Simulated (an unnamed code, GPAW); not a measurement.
# HgBr2 (model structure): what the settings do to the optical spectrum

Settings are changed, step by step, from a base run on HgBr2 (model structure). The cell was made here by substitution or stacking, whether or not such a phase is known. The cell is first relaxed with the unnamed code.

Program: GPAW 26.7.0. Level of theory: DFT, RPBE, plane-wave PAW (GPAW data sets), scalar-relativistic, RPA, optical limit. Results are calculated unless marked as measured.

**1. Starting point**

The cell holds 3 atoms: 1 Hg and 2 Br. Its edges and angles: a = 3.839 Å, b = 3.839 Å, c = 29.848 Å, α = 90.0°, β = 90.0°, γ = 60.0°. All Cd replaced by Hg in a single layer of CdBr2. Vacuum lies along c. The height across the vacuum is the one that the program set for its solve, not the one typed.

**2. Relaxation**

The structure was built or cut out here, so it is relaxed before any spectrum is computed.

This step: DFT, RPBE, plane-wave PAW, default files, scalar-relativistic, relaxation (unnamed code).

File input.yaml:

```yaml
crystal:
  lattice:
    - [3.838906247, -2.9e-09, 0.0]
    - [1.919453126, 3.3245903312, 0.0]
    - [0.0, 0.0, 19.11166667]
  atoms:
    - { symbol: Hg, position: [0.6666666667, 0.6666666667, 0.5] }
    - { symbol: Br, position: [0.0, 0.0, 0.57911793] }
    - { symbol: Br, position: [0.3333333333, 0.3333333333, 0.42088207] }
  periodic: [true, true, false]
kpoints:
  mp_grid: { grid: [7, 7, 1] }
scf:
  occupations: { method: fermi_dirac, width: 0.05 }
hamiltonian:
  xc: rpbe
output:
  forces: true
  stress: true
relax:
  f_tol: 0.02
  max_steps: 50
  cell: {}
```

On the command line:

```
> dft run input.yaml --threads 1 --pin off --max-ram 4096MiB --backend cpu --events-out ev --progress --plain --runs-dir out
```

Numbers of over 12 decimals in the logs are rounded to 6 here.

What it wrote:

```text
[...]
F+E_penalty+E_count = -19408.34379032 eV   max|allowed force component| = 2.716e-4 eV/Å   (the final SCF, on the basis selected at the relaxed cell)
  cell:  # Å, volume = 460.4805 Å³
    - [4.220661, -3.181103792306506e-9, 0]
    - [2.110331, 3.655200, 0]
    - [0, 0, 29.848302]
  atoms:
    - { symbol: Hg, position: [0.666667, 0.666667, 0.320147] }
    - { symbol: Br, position: [4.40149309308242e-19, -8.802986197656619e-19, 0.373455] }
    - { symbol: Br, position: [0.333333, 0.333333, 0.266838] }
[key lines of the parts left out:]
SCF converged after 6 iterations
Free energy (F): -19408.343790 eV
Fermi energy:    -6.014431 eV
P = ½ c Tr σ = 0.0151 N/m
```

Elapsed: 27 s, on 1 thread of Arm Neoverse V2, shared host; peak memory 0.53 GiB.

With the open boundary the program solves in a cell lengthened to 29.8 Å along the normal; volumes below are of that cell.

Step by step:

```csv
step,energy less that of the first step (eV),largest force component (eV/Å),volume (Å³)
1,0.0000,1.7869,380.95
2,-0.5167,0.2389,392.58
3,-0.6573,0.0710,421.41
4,-0.7122,0.0027,452.75
5,-0.7136,0.0016,458.88
6*,-0.7165,0.0018,458.88
7,-0.7166,0.0003,460.48
8*,-0.7166,0.0003,460.48
```

Relaxation steps marked * repeat the geometry before them on a plane-wave basis chosen anew for their cell, so energy and pressure can jump there.

Forces are held to the 12 operations that the run works with; a distortion that breaks them can't arise in this run.

```csv
cell as run,before,after,change
a (Å),3.839,4.221,+9.9 %
b (Å),3.839,4.221,+9.9 %
```

The atoms that moved most (Å, along periodic axes as changes of fractional coordinates times the final cell, across vacuum about the mean position):

```csv
atom,dx,dy,dz,length
Br3,0.000,0.000,-0.079,0.079
Br2,0.000,0.000,0.079,0.079
```

The relaxed structure:

```
Hg Br
1.0
     4.22066    0.00000    0.00000
     2.11033    3.65520    0.00000
     0.00000    0.00000   29.84830
Hg Br
1 2
Cartesian
  4.2207 2.4368 9.5558
  0.0000 0.0000 11.1470
  2.1103 1.2184 7.9647
```

The relaxation ends with a largest force component of 2.7e-4 eV/Å.

**3. Ground state**

The self-consistent density comes first; it also tells whether there is a gap, which decides the occupations and the need for a Drude term.

This step: DFT, RPBE, plane-wave PAW (GPAW data sets), scalar-relativistic, ground state (GPAW 26.7.0).

The cell differs from the one that the last finished run ended in (c 29.848 → 19.112 Å).

File gs.py:

```python
from ase import Atoms
from ase.dft.bandgap import bandgap
from gpaw import GPAW, PW, FermiDirac

atoms = Atoms(['Hg', 'Br', 'Br'],
              cell=[[4.220661307520, -0.000000003188, 0.000000000000],
                    [2.110330656521, 3.655199911489, 0.000000000000],
                    [0.000000000000, 0.000000000000, 19.111666670000]],
              scaled_positions=[[0.666666666667, 0.666666666667, 0.500000000000],
                                [0.000000000000, 1.000000000000, 0.583255836000],
                                [0.333333333333, 0.333333333333, 0.416744164000]],
              pbc=[True, True, False])
atoms.calc = GPAW(mode=PW(500), xc='RPBE', kpts={'size': (6, 6, 1), 'gamma': True},
                  occupations=FermiDirac(0.05), maxiter=150, txt='gs.txt')
print('energy (eV)', atoms.get_potential_energy())
print('Fermi level (eV)', atoms.calc.get_fermi_level())
print('valence electrons', atoms.calc.get_number_of_electrons())
print('gap (eV)', bandgap(atoms.calc, output=None)[0])
print('direct gap (eV)', bandgap(atoms.calc, direct=True, output=None)[0])
atoms.calc.write('gs.gpw')
```

On the command line:

```
> OMP_NUM_THREADS=1 python gs.py
```

What it wrote:

```text
__  _  _
 | _ |_)|_||  |
 |__||  | ||/\| - 26.7.0

Versions:
  Python: 3.12.14
  ASE:    3.29.0
  Numpy:  2.5.5
  Scipy:  1.18.1
  Libxc:  7.0.0

Input parameters:
  mode=PW(ecut=500.0),
  kpts=MonkhorstPack(size=(6, 6, 1), gamma=True),
  maxiter=150,
  occupations=Occupations(name='fermi-dirac', width=0.05, fixmagmom=False),
  xc=XC(name='RPBE')

Diagonalizing LCAO Hamiltonian
Converting LCAO to pw mode

         Br

[...]
|          9 |        -9.477 |     2.000 |
[...]
|         18 |         2.337 |     0.000 |
|         19 |         3.424 |     0.000 |

Gap: 2.096 eV
Transition (v -> c):
  (s=0, k=0, n=15, [0.00, 0.00, 0.00]) -> (s=0, k=0, n=16, [0.00, 0.00, 0.00])
No difference between direct/indirect transitions
vacuum-level: 2.670  # V

--- standard output ---
energy (eV) -4.745683
Fermi level (eV) -3.305579
valence electrons 32.0
gap (eV) 2.096245
direct gap (eV) 2.096245
[key lines of the parts left out:]
Converged in 15 steps
Free energy:      -4.745683
dipole moment: (-24.461351, -14.122767, -0.000027)  # |e|*Ang
```

Numbers from this step:

| Property | Result |
| --- | --- |
| energy | -4.746 eV |
| Fermi energy | -3.306 eV |
| gap on the k-mesh | 2.096 eV |
| direct gap on the mesh | 2.096 eV |
| electrons | 32 |

There is a gap, 2.10 eV on this mesh (points off the mesh can give less), so no carriers' term is needed.

**4. Bands for the response**

The response needs many more empty bands than the density does.

This step: DFT, RPBE, plane-wave PAW (GPAW data sets), scalar-relativistic, bands at fixed density (GPAW 26.7.0).

File nscf.py:

```python
from ase.dft.bandgap import bandgap
from gpaw import GPAW, FermiDirac

calc = GPAW('gs.gpw').fixed_density(kpts={'size': (17, 17, 1), 'gamma': True}, nbands=66, convergence={'bands': 60},
                                    occupations=FermiDirac(0.001), txt='nscf.txt')
print('gap (eV)', bandgap(calc, output=None)[0])
print('direct gap (eV)', bandgap(calc, direct=True, output=None)[0])
print('top band over the Fermi level (eV)', min(calc.get_eigenvalues(kpt=k)[59] for k in range(len(calc.get_ibz_k_points()))) - calc.get_fermi_level())
calc.write('full.gpw', mode='all')
```

On the command line:

```
> OMP_NUM_THREADS=1 python nscf.py
```

What it wrote:

```text
Diagonalizing LCAO Hamiltonian
Converting LCAO to pw mode
convergence criteria:
- Maximum integral of absolute [eigenst]ate change: 4e-08 eV^2 / valence electron
maximum number of iterations: 150

SCF iterations
|iter     |      energy | eigst |  dens |
|iter:   1||             | +3.55 |       |
|iter:   2||             | +2.13 |       |
|iter:   3||             | +1.12 |       |
[...]
|iter:  13||             | -6.82 |       |
|iter:  14||             | -7.20 |       |
|iter:  15||             | -7.56c|       |
SCF steps: 15
  __  _  _
 | _ |_)|_||  |
 |__||  | ||/\| - 26.7.0

Versions:
  Python: 3.12.14
  ASE:    3.29.0
  Numpy:  2.5.5
  Scipy:  1.18.1
  Libxc:  7.0.0

Input parameters:
  mode=PW(ecut=500.0),
  convergence={'bands': 60},
  gpts=array([ 24,  24, 100]),
  kpts=MonkhorstPack(size=(17, 17, 1), gamma=True),
  maxiter=150,
  nbands=66,
  occupations=Occupations(name='fermi-dirac', width=0.001, fixmagmom=False),
  parallel={},
  xc=XC(name='RPBE')

--- standard output ---
gap (eV) 2.096245
direct gap (eV) 2.096245
top band over the Fermi level (eV) 18.234980
```

**5. Spectrum**

The spectrum is a sum over vertical transitions between filled and empty bands at the fixed density, so many empty bands are needed.

This step: DFT, RPBE, plane-wave PAW (GPAW data sets), scalar-relativistic, RPA, optical limit (GPAW 26.7.0).

File df.py:

```python
from gpaw.response.df import DielectricFunction

df = DielectricFunction('full.gpw', frequencies={'type': 'nonlinear', 'domega0': 0.03, 'omega2': 8},
                        ecut=100,
                        eta=0.05,
                        nbands=60,
                        truncation='2D',
                        txt='df.txt')
for direction in ['z']:
    df.get_polarizability(xc='RPA', direction=direction, filename=f'df_{direction}.csv')
```

On the command line:

```
> OMP_NUM_THREADS=1 python df.py
```

What it wrote:

```text
Using integrator: PointIntegrator
NonLinearFrequencyDescriptor(from 0.000 to 82.780 eV, 523 points)
Nonperiodic BCs:  [False False  True]
Using integrator: PointIntegrator
NonLinearFrequencyDescriptor(from 0.000 to 82.780 eV, 523 points)
Nonperiodic BCs:  [False False  True]

Calculating chi0 body with:
    Ground state adapter containing:
    Number of spins: 1
    Number of kpoints: 289
    Number of irreducible kpoints: 33
    Number of completely occupied states: 16
    Number of partially occupied states: 16

    Linear response parametrization:
    q_c: [0.0, 0.0, 0.0]
[...]
Calculating chi0 optical extensions with:
    Ground state adapter containing:
    Number of spins: 1
    Number of kpoints: 289
    Number of irreducible kpoints: 33
    Number of completely occupied states: 16
    Number of partially occupied states: 16

    Linear response parametrization:
    Number of frequency points: 523
    Planewave cutoff: 100.0
    Number of bands: 60
    Number of planewaves: 673
    Broadening (eta): 0.05
Integrating chi0 head and wings.

Symmetries of q_c:
    Direct symmetries (Uq -> q): 6
    Indirect symmetries (TUq -> q): 6
In total 12 allowed symmetries.

33 groups of equivalent kpoints. 88.581315% reduction.

Integral kind: spectral function wings
```

The Im polarisability per area, E ∥ z has structure finer than the step of the table below, so its rows give means over 0.5 eV, whole bins alone (the curve runs from 0 to 15.0 eV). Peaks (eV: height): 5.42: 0.431, 7.38: 0.180, 10.03: 0.276, 11.25: 0.281, 12.34: 0.471, 12.83: 0.504, 14.59: 0.403.

Sum at mesh points, not converged in k; values under the direct gap are tails of Lorentzian lines. Table of Im polarisability per area, E ∥ z by photon energy; means over each step:

photon energy (eV), Im polarisability per area, E ∥ z (Å) and a bar:
```
      0.5      0.000 
      1.0      0.000 
      1.5      0.000 
      2.0      0.001 
      2.5      0.002 
      3.0      0.014 #
      3.5      0.020 #
      4.0      0.028 ##
      4.5      0.038 ###
      5.0      0.015 #
      5.5      0.119 ########
      6.0      0.011 #
      6.5      0.057 ####
      7.0      0.104 #######
      7.5      0.136 #########
      8.0      0.147 ##########
      8.5      0.135 #########
      9.0      0.168 ###########
      9.5      0.184 ############
     10.0      0.235 ################
     10.5      0.219 ###############
     11.0      0.224 ###############
     11.5      0.194 #############
     12.0      0.304 #####################
     12.5      0.399 ###########################
     13.0      0.442 ##############################
     13.5      0.332 #######################
     14.0      0.348 ########################
     14.5      0.368 #########################
```

**6. Dielectric function, RPA**

The induced potential is part of this response.

File df.py:

```python
from gpaw.response.df import DielectricFunction

df = DielectricFunction('full.gpw', frequencies={'type': 'nonlinear', 'domega0': 0.03, 'omega2': 8},
                        ecut=80,
                        eta=0.05,
                        nbands=60,
                        truncation='2D',
                        txt='df.txt')
for direction in ['x', 'z']:
    df.get_polarizability(xc='RPA', direction=direction, filename=f'df_{direction}.csv')
```

On the command line:

```
> OMP_NUM_THREADS=1 python df.py
```

What it wrote:

```text
Using integrator: PointIntegrator
NonLinearFrequencyDescriptor(from 0.000 to 82.780 eV, 523 points)
Nonperiodic BCs:  [False False  True]
Using integrator: PointIntegrator
NonLinearFrequencyDescriptor(from 0.000 to 82.780 eV, 523 points)
Nonperiodic BCs:  [False False  True]

Calculating chi0 body with:
    Ground state adapter containing:
    Number of spins: 1
    Number of kpoints: 289
    Number of irreducible kpoints: 33
    Number of completely occupied states: 16
    Number of partially occupied states: 16

    Linear response parametrization:
    q_c: [0.0, 0.0, 0.0]
    Number of frequency points: 523
    Planewave cutoff: 80.0
    Number of bands: 60
    Number of planewaves: 453
    Broadening (eta): 0.05

--- standard output ---
[traceback left out]
AssertionError: FFBT mismatch: [ 0.24652121 10.07262481 98.32035191], [ 0.23753856 10.07171367 98.32080504]
```

The run ended with an error.

**7. Scissors of 2 eV**

The gap is opened by hand; the transitions move up and the static response falls.

df.py, as its differences from that of step 6:

```diff
@@ -7,4 +7,5 @@
                         truncation='2D',
+                        eshift=2,
                         txt='df.txt')
-for direction in ['x', 'z']:
+for direction in ['x']:
     df.get_polarizability(xc='RPA', direction=direction, filename=f'df_{direction}.csv')
```

On the command line:

```
> OMP_NUM_THREADS=1 python df.py
```

What it wrote:

```text
Using integrator: PointIntegrator
NonLinearFrequencyDescriptor(from 0.000 to 82.780 eV, 523 points)
Nonperiodic BCs:  [False False  True]
Using integrator: PointIntegrator
NonLinearFrequencyDescriptor(from 0.000 to 82.780 eV, 523 points)
Nonperiodic BCs:  [False False  True]

Calculating chi0 body with:
    Ground state adapter containing:
    Number of spins: 1
    Number of kpoints: 289
    Number of irreducible kpoints: 33
    Number of completely occupied states: 16
    Number of partially occupied states: 16

    Linear response parametrization:
    q_c: [0.0, 0.0, 0.0]
    Number of frequency points: 523
    Planewave cutoff: 80.0
    Number of bands: 60
    Number of planewaves: 453
    Broadening (eta): 0.05

--- standard output ---
[traceback left out]
AssertionError: FFBT mismatch: [ 0.24652121 10.07262481 98.32035191], [ 0.23753856 10.07171367 98.32080504]
```

The run ended with an error.

**8. Fewer bands**

Transitions reach only as high as the empty bands summed, and the bands left out also lower the static response.

df.py, as its differences from that of step 7:

```diff
@@ -5,5 +5,4 @@
                         eta=0.05,
-                        nbands=60,
+                        nbands=30,
                         truncation='2D',
-                        eshift=2,
                         txt='df.txt')
```

On the command line:

```
> OMP_NUM_THREADS=1 python df.py
```

What it wrote:

```text
Using integrator: PointIntegrator
NonLinearFrequencyDescriptor(from 0.000 to 74.322 eV, 512 points)
Nonperiodic BCs:  [False False  True]
Using integrator: PointIntegrator
NonLinearFrequencyDescriptor(from 0.000 to 74.322 eV, 512 points)
Nonperiodic BCs:  [False False  True]

Calculating chi0 body with:
    Ground state adapter containing:
    Number of spins: 1
    Number of kpoints: 289
    Number of irreducible kpoints: 33
    Number of completely occupied states: 16
    Number of partially occupied states: 16

    Linear response parametrization:
    q_c: [0.0, 0.0, 0.0]
    Number of frequency points: 512
    Planewave cutoff: 80.0
    Number of bands: 30
    Number of planewaves: 453
    Broadening (eta): 0.05

--- standard output ---
[traceback left out]
AssertionError: FFBT mismatch: [ 0.24652121 10.07262481 98.32035191], [ 0.23753856 10.07171367 98.32080504]
```

The run ended with an error.

**9. Summary of results**

What this shows: On the mesh the gap is 2.10 eV and the least direct gap 2.10 eV. Excitons and phonon-assisted transitions are missing; RPBE gaps are as a rule too small, which pulls the onset down and the polarisability up, while the missing spin-orbit coupling works the other way with such heavy atoms. Spin-orbit coupling is left out although heavy atoms are present. GPAW gives the polarisability directly, with the Coulomb interaction cut off across the sheet. The mesh misses the corner K of the hexagonal zone, so gaps read from it can be too wide where band edges lie there. In this version of GPAW the matrix elements of the optical limit are incomplete, which can lower ε − 1 by up to a tenth where first-row anions or d states rule, and shift it by more in d metals. In the base run the sum runs over mesh points 0.10 Å⁻¹ apart with no interpolation, so peaks are partly noise of the mesh and static values carry its error. Besides steps told in other documents, this task had 4 steps that the program refused or didn't finish; those not told in a step above aren't shown.

[Machine, clock and banner lines and Python warnings are left out of the logs.]

[Logs are printed without paths, hosts, clocks, repeated set-up lines and the standing remarks that a program may print on its own settings, such as how far it seeks lower states.]

[Hosts, paths, dates, database ids (printed as entryN), source tags and the programs' standing remarks are cut or masked in the printed files.]
